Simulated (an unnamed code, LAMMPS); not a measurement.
# Elastic response of glassy 85GeO2-7MgO-7K2O (mol %) (79 atoms): runs compared

How stiff is glassy 85GeO2-7MgO-7K2O (mol %) (79 atoms), and how do its levels respond to strain?

Computed with the unnamed code: Kohn-Sham DFT, LDA, PAW (set soft_2), plane waves.

### Step 1. The cell as built

The cell holds 79 atoms: 23 Ge, 2 Mg, 4 K and 50 O. Cell: a = 10.670 Å, b = 10.670 Å, c = 10.670 Å, α = 90.0°, β = 90.0°, γ = 90.0°. 79 atoms (23 Ge, 2 Mg, 4 K, 50 O) placed at random at 3.57 g/cm³, melted at 4000 K for 10 ps at fixed volume with the Morse and Coulomb pair potential with partial charges (Pedone, Malavasi, Menziani, Cormack and Segre, J. Phys. Chem. B 110, 11780 (2006)). Quenched from 4000 K to 300 K at 20 K/ps and fixed volume, held 10 ps at zero pressure.

What the set-up can't give: The quench rate of 20 K/ps is orders of magnitude faster than experiment, which tends to freeze in extra defects. The network of bonds at the start is that of the classical potential that made the cell, and needn't be the one that DFT or experiment would give. Sampling is at Γ alone.

### Step 2. The reference run

The reference is a single point at the end of the relaxation.

Every strained cell starts from the geometry of this run, and its atoms are relaxed with the cell held.

Its input, with most atom lines left out:

```yaml
crystal:
  lattice:
    - [10.42276, 0.11769, 0.32451]
    - [0.11769, 10.10103, 0.10433]
    - [0.32451, 0.10433, 10.3435]
  atoms:
    - { symbol: Ge, position: [0.01959, 0.48055, 0.06831] }
    - { symbol: Ge, position: [0.30253, 0.97596, 0.38751] }
    - { symbol: Ge, position: [0.6817, 0.30195, 0.42419] }
    - { symbol: Ge, position: [0.5454, 0.62595, 0.17282] }
    - { symbol: Ge, position: [0.44454, 0.34081, 0.24809] }
    - { symbol: Ge, position: [0.05259, 0.58811, 0.55588] }
    - { symbol: Ge, position: [0.82429, 0.72795, 0.11] }
    [... atom lines 8 to 79 left out ...]
kpoints:
  mp_grid: { grid: [1, 1, 1] }
hamiltonian:
  xc: lda
scf:
  occupations: { method: fixed }
output:
  forces: true
  stress: true
  populations: true
  dos:
    method: { smearing: { sigma: 0.1 } }
    de: 0.1
    projected: { site_lists: { Ge: [Ge], K: [K], Mg: [Mg], O: [O] } }
  eigenvalues: true
  write_density: true
  write_potential: true
  volumetric_format: npy
  elf: true
```

* free energy per atom: -1702.7880 eV/atom
* r.m.s. force component: 0.01248 eV/Å
* pressure: -0.01415 GPa

Filled and empty levels are parted by 2.11 eV (at Γ alone); a local or semilocal functional tends to put such gaps too low. In a disordered cell it changes from sample to sample, and tail or defect levels can set it.

### Step 3. The runs

Each row is one run, on 4 threads of Intel Xeon 6975P-C (Granite Rapids), shared host. The free energy is the program's total, comparable only between runs with the same functional, potentials and atoms.

| run | atoms | outcome | ionic steps, all passes | free energy (eV) | time | host memory (GiB) |
| --- | --- | --- | --- | --- | --- | --- |
| Single point at the start | 79 | converged | - | -134510.400 | 5.7 s | 1.5 |
| Cell and atoms relaxed | 79 | converged | 18 | -134520.252 | 89 s | 1.6 |
| Single point at the relaxed geometry | 79 | converged | - | -134520.252 | 8.9 s | 1.6 |
| Volume -3 % | 79 | converged | 14 | -134520.333 | 81 s | 1.5 |
| Volume +3 % | 79 | converged | 9 | -134520.116 | 52 s | 1.6 |
| Volume -6 % | 79 | converged | 17 | -134520.184 | 94 s | 1.5 |
| Volume +6 % | 79 | converged | 13 | -134519.844 | 81 s | 1.6 |
| Volume -10 % | 79 | converged | 20 | -134519.531 | 1.8 min | 1.5 |
| Stretched by 1 % along x | 79 | converged | 5 | -134520.226 | 29 s | 1.6 |
| Compressed by 1 % along x | 79 | converged | 4 | -134520.232 | 21 s | 1.6 |
| Sheared by 2 % in xy | 79 | converged | 5 | -134520.218 | 31 s | 1.6 |

In some runs the program notes that the SCF threshold is loose for the stress.

### Step 4. Pressure against volume

Atoms are relaxed at each volume, in the scaled cell.

| volume change (%) | volume (Å³/atom) | energy change (meV/atom) | pressure (GPa) | largest move on relaxing (Å) | bonds | gap (eV) |
| --- | --- | --- | --- | --- | --- | --- |
| -10 | 12.391 | 9.13 | 3.41 | 1.26 | 146 | 2.40 |
| -6 | 12.942 | 0.86 | 1.41 | 1.09 | 144 | 2.38 |
| -3 | 13.355 | -1.02 | 0.42 | 0.88 | 143 | 2.41 |
| +0 | 13.768 | 0.00 | -0.01 | - | 142 | 2.11 |
| +3 | 14.181 | 1.72 | -1.21 | 0.16 | 141 | 2.01 |
| +6 | 14.594 | 5.17 | -1.94 | 0.48 | 136 | 1.97 |

### Step 5. Uniaxial strain and shear

Stress (GPa, compression positive) less that of the relaxed cell, atoms relaxed:

| strain | xx | yy | zz | xy | energy change (meV/atom) |
| --- | --- | --- | --- | --- | --- |
| stretched by 1 % along x | -0.816 | -0.396 | -0.371 | 0.002 | 0.34 |
| compressed by 1 % along x | 0.870 | 0.367 | 0.406 | 0.008 | 0.26 |
| sheared by 2 % in xy | -0.093 | -0.179 | -0.136 | -0.580 | 0.44 |

### Step 6. What came out

The bulk modulus, from the slope of pressure against ln V over the three points nearest the relaxed volume, is 27.1 GPa; between neighbouring points the slope runs 46, 32, 14, 41 and 25 GPa from the smallest volume up, without a steady fall, so no pressure derivative is given. The count of bonds runs from 136 to 146 over the series, so at some points contacts cross the cutoffs. At -10 %, -6 % and -3 % some atom moved by over 0.5 Å on relaxing, so those points may sit in another local minimum. At -3 % the energy lies below that of a less strained cell, so the structure found a lower minimum there. The curvature of the energy over the same three points gives 9.10 GPa instead, so stress and energy disagree and the modulus is uncertain by that much. The gap goes from 2.40 eV at the smallest volume to 1.97 eV at the largest, -3.1 eV per unit of ln V by a straight line, not monotonically (lowest 1.97, highest 2.41 eV), on the run's k-points. In the Cartesian axes of the cell, finite differences give C11 = 84.3, C12 = 38.1, C13 = 38.9 and C66 = 29.0 GPa (the shear of 2 % is the engineering strain, εxy = 0.01). The mean of C11, C12 and C13, which equals the bulk modulus in a cubic or isotropic solid, is 53.8 GPa: it lies 99 % over the bulk modulus from the volumes. For an isotropic solid C66 would equal (C11 − C12)/2 = 23.1 GPa; so small a sample needn't be isotropic, and C66 rests on one shear. With the bulk modulus and C66 as K and G, Young's modulus would be about 64 GPa and Poisson's ratio 0.11.

Caveats: Strains are finite and relaxations stop at the force tolerance of the input, which can leave moduli too stiff; they are those of a static cell at zero temperature. Volumes are changed with the cell's shape held, so in an anisotropic solid the modulus lies over the one under free hydrostatic load. The program notes that the SCF threshold of the relaxations is loose for the stress.

The DFT runs together took 10 min of wall time.

[Logs are printed without paths, hosts, clocks, repeated set-up lines and the standing remarks that a program may print on its own settings, such as how far it seeks lower states.]

[Hosts, paths, dates, database ids (printed as entryN), source tags and the programs' standing remarks are cut or masked in the printed files.]
